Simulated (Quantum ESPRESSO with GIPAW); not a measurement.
# Working through the 15N shielding tensor of AlN

The database entry behind the starting cell differs from later determinations by our own check (inner coordinate u about 0.002 short), so it need not match the best structure at ambient conditions.

A GIPAW calculation (PBE, plane-wave PAW, Quantum ESPRESSO with GIPAW in a patched development version; no macroscopic shape term) gives this shielding tensor, in ppm and Cartesian axes, for one N site of AlN (atom 3; bound to Al4; site symmetry 3m):

```
    113.50        0.00        0.00
      0.00      113.50        0.00
      0.00        0.00      122.53
```

The cell is the P6_3mc form of a database entry, static and at 0 K.

**Task.** Find the isotropic shielding, the principal values, span and skew, and the reduced anisotropy and asymmetry.

1. The isotropic value is a third of the trace: (113.50 + 113.50 + 122.53) / 3 = 116.5 ppm.

2. Line positions depend to first order on the symmetric part alone, (σ + σᵀ)/2, which here differs from the tensor by rounding at most. Less the isotropic value it is

```
     -3.01        0.00        0.00
      0.00       -3.01        0.00
      0.00        0.00        6.02
```

3. For this traceless matrix D, let p = tr(D²)/6 = 9.060 and q = det(D)/2 = 27.27. With φ = arccos(q / p^(3/2)) / 3 = 0.00°, the eigenvalues are 2√p cos(φ + 120°·m): 6.0, -3.0 and -3.0. So σ11 = 113.5, σ22 = 113.5 and σ33 = 122.5 ppm.

4. Span Ω = σ33 − σ11 = 9.0 ppm. Skew κ = 3(σ_iso − σ22)/Ω = 1.00.

5. In the Haeberlen order, zz is the value farthest from σ_iso (122.5), yy the nearest (113.5). The reduced anisotropy is σ_zz − σ_iso = 6.0 ppm and η = (σ_yy − σ_xx)/(σ_zz − σ_iso) = 0.00. η = 0 and κ = ±1 follow from the axis through the site.

6. From the shielding alone, a static powder pattern of a rigid site is 9.0 ppm wide, with its peak 9.0 ppm from the most shielded edge.

Measured cost of this study's runs, whether or not they are used above (PBE, AlN, 4 atoms, k-mesh 8×8×4, cutoff 55 Ry), all on 2 MPI ranks of Arm Neoverse N1, shared host:

| program | run | wall time |
| --- | --- | --- |
| Quantum ESPRESSO's pw.x | SCF | 59 s |
| Quantum ESPRESSO's gipaw.x | NMR shieldings | 3.4 min |

Each time is that of one step. Some steps read the files of earlier runs, which need not all be listed here.

[Banner, clock, file and message-heading lines were taken out of the pw.x and gipaw.x logs.]

[Logs are printed without paths, hosts, clocks, repeated set-up lines and the standing remarks that a program may print on its own settings, such as how far it seeks lower states.]

[Hosts, paths, dates, database ids (printed as entryN), source tags and the programs' standing remarks are cut or masked in the printed files.]

[This study's Quantum ESPRESSO runs used a patched development version (8.0dev).]
